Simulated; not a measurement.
# The substitutional impurity Si_P in KPF6 (R-3) at charge 0, part 2 of 3

Wanted: the geometry of Si_P at charge 0 in KPF6 (R-3), and the states that it brings. We take a cell of 64 host atoms with 1 P taken out and 1 Si put in.

Plane-wave PAW DFT, PBEsol and LDA; relaxation and single points of a defect supercell.

So far: The structure; Relaxing the atoms, PBEsol.

### Step 3. Levels and charges at this geometry

Level of this step: plane-wave PAW DFT, PBEsol; single point of a neutral defect supercell on the structure relaxed with PBEsol.

This run also reports how far each state near the gap is spread, and the spin density at the nuclei.

q0_M1.point/input.yaml reads:

```yaml
crystal:
  checkpoint: "../q0_M1.relax.run"
  host: checkpoint
basis:
  ecutwfc: 420
  xc_grid: 2
hamiltonian:
  xc: pbesol
kpoints:
  mp_grid: { grid: [1, 1, 1], shift: [0.25, 0.25, 0.25] }
magnetization:
  spin_polarized: true
  initial_magnetization: 1
  spin_locking: { lock_magnetization: hard }
scf:
  occupations: { method: fixed }
  max_iter: 80
output:
  forces: true
  eigenvalues: true
  charged_corrections:
    epsilon: [1.88, 1.88, 1.92]
    static_epsilon: [7.64, 7.64, 5.17]
    defect_position: [0.5, 0.5, 0.5]
  eigenstates: { localisation: true }
  populations: true
  efg: {}
  band_densities: [{ bands: [v1, v1] }, { bands: [c1, c1] }]
  write_density: true
  write_potential: true
  volumetric_format: npy
checkpoint:
  read: "../q0_M1.relax.run"
  write: "../q0_M1.point.run"
  compress: false
  write_wavefunctions: false
  write_every: 100000
```

Started as:

```console
> dft run input.yaml --threads 2 --pin off --max-ram 3768MiB --backend cpu --events-out ev --progress --plain --runs-dir out
```

Numbers of over 12 decimals in the logs are rounded to 6 here.

The program printed:

```text
[...]
crystal.checkpoint: the structure is that of <dir>, a `relax` run, at its step 10: its result, under pbesol at a charge of 0 e; 64 atoms read, 0 with a starting moment; crystal.structure_sha256 for this input is
[...]
Crystal: 64 atoms, lattice volume = 872.245 Å³
Basis set: ecut = 420 eV, 17013 PW (Γ), exchange–correlation on 144×144×144 points (8 copies of the dense FFT grid, shifted against one another)
Bands: 288, of which v1, the nominal top of the filled ones, is band 224 counted from 1 (223 counted from 0)
Symmetry: 1 space group operations
[...]
k-points: 1
[...]
Starting moments: Σ|m| = 1 μB on 64 of 64 sites; this step starts from the density that it was given
[...]
SCF iter   1: F=—  HF=-56398.218470 eV  |F-HF|=—  |Δ(HF+E_count)|=         —  Δρ=4.73e-7 (↑2.17e-7 ↓4.73e-7)  dr2=2.37e-9  dr2_m=3.06e-10  M=1.000 μB ∫|m|=1.095 μB  β_m=0.30  ethr=1.67e-12  ⟨swp⟩=3.5  Hψ=1405  notcnv=0
[...]
SCF iter   2: F=-56398.218470 eV  HF=-56398.218470 eV  |F-HF|=1.09e-10  |Δ(HF+E_count)|=  4.51e-10  Δρ=3.94e-7 (↑1.56e-7 ↓3.94e-7)  dr2=1.59e-9  dr2_m=2.26e-10  M=1.000 μB ∫|m|=1.095 μB  ethr=1.00e-12  ⟨swp⟩=7.0  Hψ=2507  notcnv=0
SCF 1 converged in 2 iterations: F = -56398.218470 eV  dr2 = 1.59e-9
[...]
SCF converged after 2 iterations
Magnetization: 1.0000 μB (224.0000 up, 223.0000 down)
Absolute magnetization: 1.0966 μB (∫|ρ↑−ρ↓|, with the PAW one-centre terms)
[...]
Per-site moments (μB) at R_I (Å): [(-0.000280283, 1.184698), (-6.58273194235855e-5, 0.670532), (0.00234542, 0.670130), [... 61 left out ...]
Free energy (F): -56398.218470 eV
[...]
Internal energy: -56398.218470 eV  (E = F + TS)
E sigma→0 (E₀):  -56398.218470 eV
Fermi energy:    0.375955 (↑ 0.375955, ↓ 0.363653) eV
[...]
--- Forces (eV/Å), atoms counted from 1 ---
  atom   1  K      0.00080143    -0.00010512     0.00032817
  atom   2  P     -0.00455638     0.00682624     0.00523947
  [... 11 atoms left out ...]
  atom  14  F      0.00147610     0.00055950    -0.00110082
  [... 8 atoms left out ...]
  atom  23  F      0.00198078    -0.00153017    -0.00018994
  [... 8 atoms left out ...]
  atom  32  F      0.00273078    -0.00049852    -0.00182211
  [... 4 atoms left out ...]
  atom  37  F     -0.00034606    -0.00126743    -0.00039419
  [... 5 atoms left out ...]
  atom  43  F     -0.00103139     0.00028228     0.00006559
  [... 8 atoms left out ...]
  atom  52  F      0.00162379    -0.00279394    -0.00211074
  [... 2 atoms left out ...]
  atom  55  F      0.00490371    -0.00234363     0.00345367
  [... 1 atom left out ...]
  atom  57  K     -0.00095575     0.00149798    -0.00116223
  atom  58  Si    -0.00863295     0.00259817     0.00391283
  [... 6 atoms left out ...]
  max |Σ_I F_I| component: 5.81e-6 eV/Å
--- PAW observables at the nuclei: V_zz in 10²¹ V/m², potentials from the cell's mean, atoms counted from 1 ---
  atom   1  K  V_zz =    -0.322261   η = 0.0262   by run symmetry: allowed
            electrostatic potential = -2063.479062 V   contact ρ = 34664.281644 e/Å³   contact ρ_s (e/Å³): all electrons -0.005864, valence -0.005936
  [... 24 lines on atoms farther from the defect left out ...]
  atom  14  F  V_zz =    -9.050190   η = 0.8379   by run symmetry: allowed
[...]
atom  23  F  V_zz =    -9.061103   η = 0.8336   by run symmetry: allowed
[...]
atom  32  F  V_zz =    -9.065795   η = 0.8304   by run symmetry: allowed
[...]
atom  37  F  V_zz =    -9.043707   η = 0.8399   by run symmetry: allowed
[...]
atom  43  F  V_zz =    -9.055632   η = 0.8358   by run symmetry: allowed
[...]
atom  52  F  V_zz =    -9.071308   η = 0.8288   by run symmetry: allowed
[...]
atom  55  F  V_zz =   +18.617662   η = 0.0467   by run symmetry: allowed
[...]
atom  57  K  V_zz =    -0.320951   η = 0.0058   by run symmetry: allowed
[...]
atom  58  Si V_zz =    -0.136138   η = 0.0079   by run symmetry: allowed
[...]
--- Band table (eV) ---
[...]
--- Löwdin populations: 64 sites ---
  site symbol       q [e]    m [muB]
     0      K      8.1728    -0.0004
     1      P      2.6007    -0.0002
  [... 11 atoms left out ...]
    13      F      7.4311     0.1377
  [... 8 atoms left out ...]
    22      F      7.4310     0.1381
  [... 8 atoms left out ...]
    31      F      7.4308     0.1384
  [... 4 atoms left out ...]
    36      F      7.4311     0.1375
  [... 5 atoms left out ...]
    42      F      7.4309     0.1379
  [... 8 atoms left out ...]
    51      F      7.4306     0.1385
  [... 2 atoms left out ...]
    54      F      7.4490     0.0098
  [... 1 atom left out ...]
    56      K      8.1729    -0.0004
    57     Si      2.1035    -0.0163
  [... 6 atoms left out ...]
  spilling = 0.008250 (of n_electrons = 447.000000)
--- Band densities, each state counted as filled ---
  window                                       electrons  max residual (eV)  cut levels
  bands: [v1, v1]                    1.000000 + 1.000000             1.5e-5           0
  bands: [c1, c1]                    1.000000 + 1.000000             1.2e-5           0
```

Elapsed: 56 s, on 2 threads of Arm Neoverse V2, shared host; peak memory 2.4 GiB.

From eigenstates.tsv, first k-point; energies on the run's zero. The participation number counts the atoms that a state is spread over, of 64; bands count from 0.

| spin | band | energy (eV) | occupation | participation | largest share on | share |
| --- | --- | --- | --- | --- | --- | --- |
| down | 217 | 0.205 | 1.00 | 26.1 | F47 | 0.07 |
| down | 218 | 0.233 | 1.00 | 21.8 | F3 | 0.07 |
| down | 219 | 0.234 | 1.00 | 21.1 | F62 | 0.07 |
| down | 220 | 0.337 | 1.00 | 6.1 | F32 | 0.23 |
| down | 221 | 0.337 | 1.00 | 6.1 | F23 | 0.20 |
| down | 222 | 0.364 | 1.00 | 20.9 | F12 | 0.08 |
| down | 223 | 0.519 | 0.00 | 9.4 | F32 | 0.13 |
| down | 224 | 8.365 | 0.00 | 59.8 | P18 | 0.03 |
| down | 225 | 8.972 | 0.00 | 36.1 | P26 | 0.07 |
| down | 226 | 8.973 | 0.00 | 36.3 | P50 | 0.07 |
| down | 227 | 9.131 | 0.00 | 28.4 | P2 | 0.11 |
| up | 218 | 0.177 | 1.00 | 8.6 | F47 | 0.19 |
| up | 219 | 0.178 | 1.00 | 8.7 | F12 | 0.17 |
| up | 220 | 0.220 | 1.00 | 19.6 | F3 | 0.09 |
| up | 221 | 0.221 | 1.00 | 19.7 | F62 | 0.07 |
| up | 222 | 0.228 | 1.00 | 21.7 | F12 | 0.08 |
| up | 223 | 0.376 | 1.00 | 26.7 | F12 | 0.07 |
| up | 224 | 8.361 | 0.00 | 60.0 | P18 | 0.03 |
| up | 225 | 8.966 | 0.00 | 36.0 | P26 | 0.07 |
| up | 226 | 8.968 | 0.00 | 36.3 | P50 | 0.07 |
| up | 227 | 9.125 | 0.00 | 28.7 | P2 | 0.11 |
| up | 228 | 9.446 | 0.00 | 26.5 | P34 | 0.10 |

Under PBEsol at one point at (¼, ¼, ¼), the highest filled state is spin up, spread over 27 of 64 atoms, and the lowest empty one, 0.14 eV above it, is spin down, spread over 9 of 64 atoms.

Löwdin populations of the atoms near the centre, and their excess over far atoms of the same element, which can also hold differences between inequivalent host sites (the log counts sites from 0):

| atom | distance from the centre (Å) | electrons | excess |
| --- | --- | --- | --- |
| Si58 | 0.00 | 2.103 | - |
| F52 | 1.69 | 7.431 | -0.024 |
| F23 | 1.69 | 7.431 | -0.024 |
| F37 | 1.69 | 7.431 | -0.024 |
| F32 | 1.69 | 7.431 | -0.024 |
| F43 | 1.69 | 7.431 | -0.024 |
| F14 | 1.69 | 7.431 | -0.024 |
| K1 | 3.51 | 8.173 | - |

The largest moments in the atoms' spheres: F52 0.12, F32 0.12, F23 0.12, F43 0.12, F14 0.12, F37 0.12 μB.

Contact couplings A = (2/3) μ0 ge μB gN μN ρs / (2S h), for each element's most abundant magnetic isotope:

| atom | isotope | distance from the centre (Å) | contact spin density (e/Å³) | A (MHz) |
| --- | --- | --- | --- | --- |
| Si58 | 29Si | 0.00 | -0.170 | 22.3 |
| F52 | 19F | 1.69 | 0.0165 | 10.3 |
| F32 | 19F | 1.69 | 0.0165 | 10.3 |
| F43 | 19F | 1.69 | 0.0164 | 10.2 |
| F23 | 19F | 1.69 | 0.0164 | 10.2 |
| F14 | 19F | 1.69 | 0.0164 | 10.2 |
| F37 | 19F | 1.69 | 0.0163 | 10.2 |
| P42 | 31P | 4.83 | -0.0156 | -4.2 |
| P26 | 31P | 4.83 | -0.0155 | -4.2 |
| P50 | 31P | 4.83 | -0.0154 | -4.1 |

Spin density in the ac plane at fractional y = 0.500, through the centre, with atoms of F and P and Si within 0.45 Å of it.

Ten even steps from '0' (-0.27 × 1e-2 e/Å³) to '9' (7.98 × 1e-2 e/Å³), each cell a mean:
```
000000000000000000000000000
000000000000000000000000000
000000000000000000000000000
000000000000000000000000000
000000000000000000000000000
000000000000000000000000000
000000000000000011000000000
000000000000000164000000000
000000000000000296410000000
000000000000000018610000000
000000000000000001100000000
000000000000000000000000000
000000000000000000000000000
000000001430000000000000000
000000003953000000000000000
000000001296100000000000000
000000000132000000000000000
000000000000000000000000000
000000000000000000000000000
000000000000000000000000000
000000000000000010000000000
000000000000000001000000000
000000000000000000000000000
000000000000000000000000000
```
Columns run along a (9.7 Å), rows up along c (9.7 Å). Atoms in or near the plane, at fractional coordinates: F at (0.12, 0.12), F at (0.12, 0.62), P at (0.00, 0.00), F at (0.38, 0.38), P at (0.00, 0.50), F at (0.38, 0.88), F at (0.62, 0.12), F at (0.62, 0.62), P at (0.50, 0.00), F at (0.88, 0.38), Si at (0.50, 0.50), F at (0.88, 0.88).

Valence density in the ac plane at fractional y = 0.500, through the centre, with atoms of F and P and Si within 0.45 Å of it. It is the smooth field of the valence electrons, not physical close to the nuclei.

Values in e/Å³, 13 rows by 16 columns, each cell a mean:
```
0.4 0.4 0.1 0.0 0.1 0.5 1.1 0.7 0.5 0.4 0.1 0.0 0.1 0.5 1.2 0.7
0.2 0.2 0.1 0.0 0.2 2.5 4.1 0.7 0.2 0.2 0.1 0.0 0.2 2.5 4.0 0.7
0.0 0.0 0.0 0.0 0.1 0.6 0.7 0.1 0.0 0.0 0.0 0.0 0.1 0.5 0.6 0.1
0.0 0.2 0.3 0.1 0.0 0.0 0.0 0.0 0.0 0.2 0.4 0.1 0.0 0.0 0.0 0.0
0.3 2.2 3.7 0.5 0.0 0.0 0.1 0.1 0.2 2.1 4.1 0.7 0.0 0.0 0.1 0.2
0.6 1.6 1.5 0.2 0.0 0.1 0.2 0.3 0.4 1.2 1.3 0.2 0.0 0.1 0.3 0.5
0.3 0.5 0.2 0.0 0.0 0.1 0.3 0.2 0.2 0.3 0.1 0.0 0.0 0.2 0.5 0.4
0.4 0.3 0.1 0.0 0.1 1.6 2.5 0.6 0.3 0.2 0.1 0.0 0.1 1.7 3.0 0.8
0.1 0.1 0.0 0.0 0.2 2.3 2.5 0.3 0.1 0.1 0.0 0.0 0.2 1.8 2.4 0.3
0.0 0.0 0.1 0.0 0.0 0.1 0.1 0.0 0.0 0.0 0.1 0.0 0.0 0.1 0.1 0.0
0.1 0.9 1.6 0.3 0.0 0.0 0.0 0.1 0.1 1.0 1.6 0.3 0.0 0.0 0.0 0.1
0.5 2.6 3.4 0.4 0.0 0.1 0.2 0.3 0.5 2.7 3.4 0.4 0.0 0.1 0.2 0.3
0.4 0.7 0.4 0.1 0.0 0.1 0.3 0.5 0.4 0.7 0.4 0.1 0.0 0.1 0.3 0.5
```
Columns run along a (9.7 Å), rows up along c (9.7 Å). Atoms in or near the plane, at fractional coordinates: F at (0.12, 0.12), F at (0.12, 0.62), P at (0.00, 0.00), F at (0.38, 0.38), P at (0.00, 0.50), F at (0.38, 0.88), F at (0.62, 0.12), F at (0.62, 0.62), P at (0.50, 0.00), F at (0.88, 0.38), Si at (0.50, 0.50), F at (0.88, 0.88).

Electrostatic potential energy in the ac plane at fractional y = 0.500, through the centre, with atoms of F and P and Si within 0.45 Å of it. With pseudopotentials it is smooth inside the atoms' cores, unlike the true potential.

Values in eV, 13 rows by 16 columns, each cell a mean:
```
-40  -7   7   9   9   4 -11 -38 -39  -8   7   9   9   4 -11 -38
  2   6   9   9   8 -15 -28  -2   2   6   9   9   9 -15 -28  -1
  9   9   9   9   8   4   3   8   9   9   9   9   9   4   4   8
  9   8   7   8   9   9   9   9   9   8   6   9   9   9   9   9
  4 -14 -25   5   9   9   8   6   4 -13 -27   4   9   9   8   6
-33 -18  -7   8   9   8   3 -18 -29 -14  -5   8   9   8   2 -21
-54 -17   5   9   9   7  -5 -45 -51 -15   6   9   9   7  -6 -49
-15   2   8   9   9  -7 -18 -14 -12   2   8   9   9  -8 -23 -17
  7   8   9   9   8 -13 -14   6   7   9   9   9   8  -9 -13   6
  9   9   9   9   9   9   9   9   9   9   9   9   9   9   9   9
  8   1  -7   7   9   9   9   8   8   0  -7   7   9   9   9   8
 -7 -21 -22   6   9   9   6  -2  -7 -22 -22   6   9   9   6  -2
-52 -18   4   9   9   8  -3 -42 -52 -19   4   9   9   8  -3 -42
```
Columns run along a (9.7 Å; values clipped at the 3rd and 97th percentile), rows up along c (9.7 Å). Atoms in or near the plane, at fractional coordinates: F at (0.12, 0.12), F at (0.12, 0.62), P at (0.00, 0.00), F at (0.38, 0.38), P at (0.00, 0.50), F at (0.38, 0.88), F at (0.62, 0.12), F at (0.62, 0.62), P at (0.50, 0.00), F at (0.88, 0.38), Si at (0.50, 0.50), F at (0.88, 0.88).

### Step 4. Single point, LDA

LDA on the same structure is run to see how far the result rests on the functional, though not on the errors that semilocal functionals share. This run also reports how far each state near the gap is spread, and the spin density at the nuclei.

q0_M1.lda/input.yaml, as its differences from q0_M1.point/input.yaml of step 3:

```diff
@@ -7,3 +7,3 @@
 hamiltonian:
-  xc: pbesol
+  xc: lda
 kpoints:
@@ -15,3 +15,3 @@
 scf:
-  occupations: { method: fixed }
+  occupations: { method: fermi_dirac, width: 0.01 }
   max_iter: 80
@@ -32,4 +32,3 @@
 checkpoint:
-  read: "../q0_M1.relax.run"
-  write: "../q0_M1.point.run"
+  write: "../q0_M1.lda.run"
   compress: false
```

The program printed:

```text
[...]
Crystal: 64 atoms, lattice volume = 872.245 Å³
Basis set: ecut = 420 eV, 17013 PW (Γ), exchange–correlation on 144×144×144 points (8 copies of the dense FFT grid, shifted against one another)
Bands: 288, of which v1, the nominal top of the filled ones, is band 224 counted from 1 (223 counted from 0)
Symmetry: 1 space group operations
[...]
k-points: 1
[...]
Starting moments: Σ|m| = 1 μB on 64 of 64 sites
[...]
SCF iter   1: F=—  HF=-55838.500517 eV  |F-HF|=—  |Δ(HF+E_count)|=         —  Δρ=3.57e-2 (↑3.51e-2 ↓3.57e-2)  dr2=6.50e1  dr2_m=1.01e-1  M=1.000 μB ∫|m|=1.046 μB  β_m=0.30  ethr=3.10e-3  ⟨swp⟩=9.0  Hψ=3318  notcnv=0  defer=48
[...]
--- Band table (eV) ---
[...]
--- Löwdin populations: 64 sites ---
  site symbol       q [e]    m [muB]
     0      K      8.1815    -0.0005
     1      P      2.6126    -0.0002
[...]
13      F      7.4265     0.1353
[...]
22      F      7.4264     0.1357
[...]
31      F      7.4262     0.1360
[...]
36      F      7.4265     0.1352
  [... 5 atoms left out ...]
    42      F      7.4263     0.1355
  [... 8 atoms left out ...]
    51      F      7.4261     0.1361
  [... 2 atoms left out ...]
    54      F      7.4436     0.0103
  [... 1 atom left out ...]
    56      K      8.1815    -0.0005
    57     Si      2.1244    -0.0152
  [... 6 atoms left out ...]
  spilling = 0.008422 (of n_electrons = 447.000000)
--- Band densities, each state counted as filled ---
  window                                       electrons  max residual (eV)  cut levels
  bands: [v1, v1]                    1.000000 + 1.000000             2.9e-6           0
  bands: [c1, c1]                    1.000000 + 1.000000             1.7e-4           0
[key lines of the parts left out:]
SCF converged after 23 iterations
Magnetization: 1.0000 μB (224.0000 up, 223.0000 down)
Free energy (F): -55807.873795 eV
Fermi energy:    0.128465 (↑ 3.940751, ↓ 0.123877) eV
```

Wall time 2.9 min (2 threads); peak memory 2.5 GiB; 5.8 min of CPU time.

Reading the cycles: dr2 is the Hartree energy of the density residual (eV), the measure of convergence; HF is the Harris–Foulkes estimate of the energy, which meets the free energy F at convergence.

Under LDA at one point at (¼, ¼, ¼) the largest force component on this structure is 0.30 eV/Å, so it isn't at rest in these settings.

Under LDA at one point at (¼, ¼, ¼), the highest filled state is spin up, spread over 30 of 64 atoms, and the lowest empty one, 0.14 eV above it, is spin down, spread over 10 of 64 atoms.

The largest moments in the atoms' spheres: F52 0.12, F32 0.12, F23 0.12, F43 0.12, F14 0.12, F37 0.12 μB.

Isotropic hyperfine couplings from the contact spin densities (Fermi contact term with core polarisation, no dipolar part), the largest:

| atom | isotope | distance from the centre (Å) | contact spin density (e/Å³) | A (MHz) |
| --- | --- | --- | --- | --- |
| Si58 | 29Si | 0.00 | -0.178 | 23.4 |
| F52 | 19F | 1.69 | 0.00843 | 5.3 |
| F32 | 19F | 1.69 | 0.00838 | 5.2 |
| F43 | 19F | 1.69 | 0.00833 | 5.2 |
| F23 | 19F | 1.69 | 0.00832 | 5.2 |

Spin density in the ac plane at fractional y = 0.500, through the centre, with atoms of F and P and Si within 0.45 Å of it.

Ten even steps from '0' (-0.26 × 1e-2 e/Å³) to '9' (7.82 × 1e-2 e/Å³), each cell a mean:
```
000000000000000000000000000
000000000000000000000000000
000000000000000000000000000
000000000000000000000000000
000000000000000000000000000
000000000000000000000000000
000000000000000011000000000
000000000000000164000000000
000000000000000296410000000
000010000000000018610000000
000000000000000001100000000
000000000000000000000000000
000000000000000000000000000
000000001430000000000000000
000000003953000000000000000
000000001296100000000000100
000000000132000000000000000
000000000000000000000000000
000000000000000000000000000
000000000000000000000000000
000000000000000010000000000
000000000000000001000000000
000000000000000000000000000
000000000000000000000000000
```
Columns run along a (9.7 Å), rows up along c (9.7 Å). Atoms in or near the plane, at fractional coordinates: F at (0.12, 0.12), F at (0.12, 0.62), P at (0.00, 0.00), F at (0.38, 0.38), P at (0.00, 0.50), F at (0.38, 0.88), F at (0.62, 0.12), F at (0.62, 0.62), P at (0.50, 0.00), F at (0.88, 0.38), Si at (0.50, 0.50), F at (0.88, 0.88).

(Continued in part 3 of 3.)

[Logs are printed without paths, hosts, clocks, repeated set-up lines and the standing remarks that a program may print on its own settings, such as how far it seeks lower states.]

[Hosts, paths, dates, database ids (printed as entryN), source tags and the programs' standing remarks are cut or masked in the printed files.]

[A defect's name tells the site on which it was built; relaxed atoms can leave that site.]

[For some hosts the program warned that the k-mesh of the response run may be too coarse for force constants and the static dielectric constant; such warnings are not shown here.]
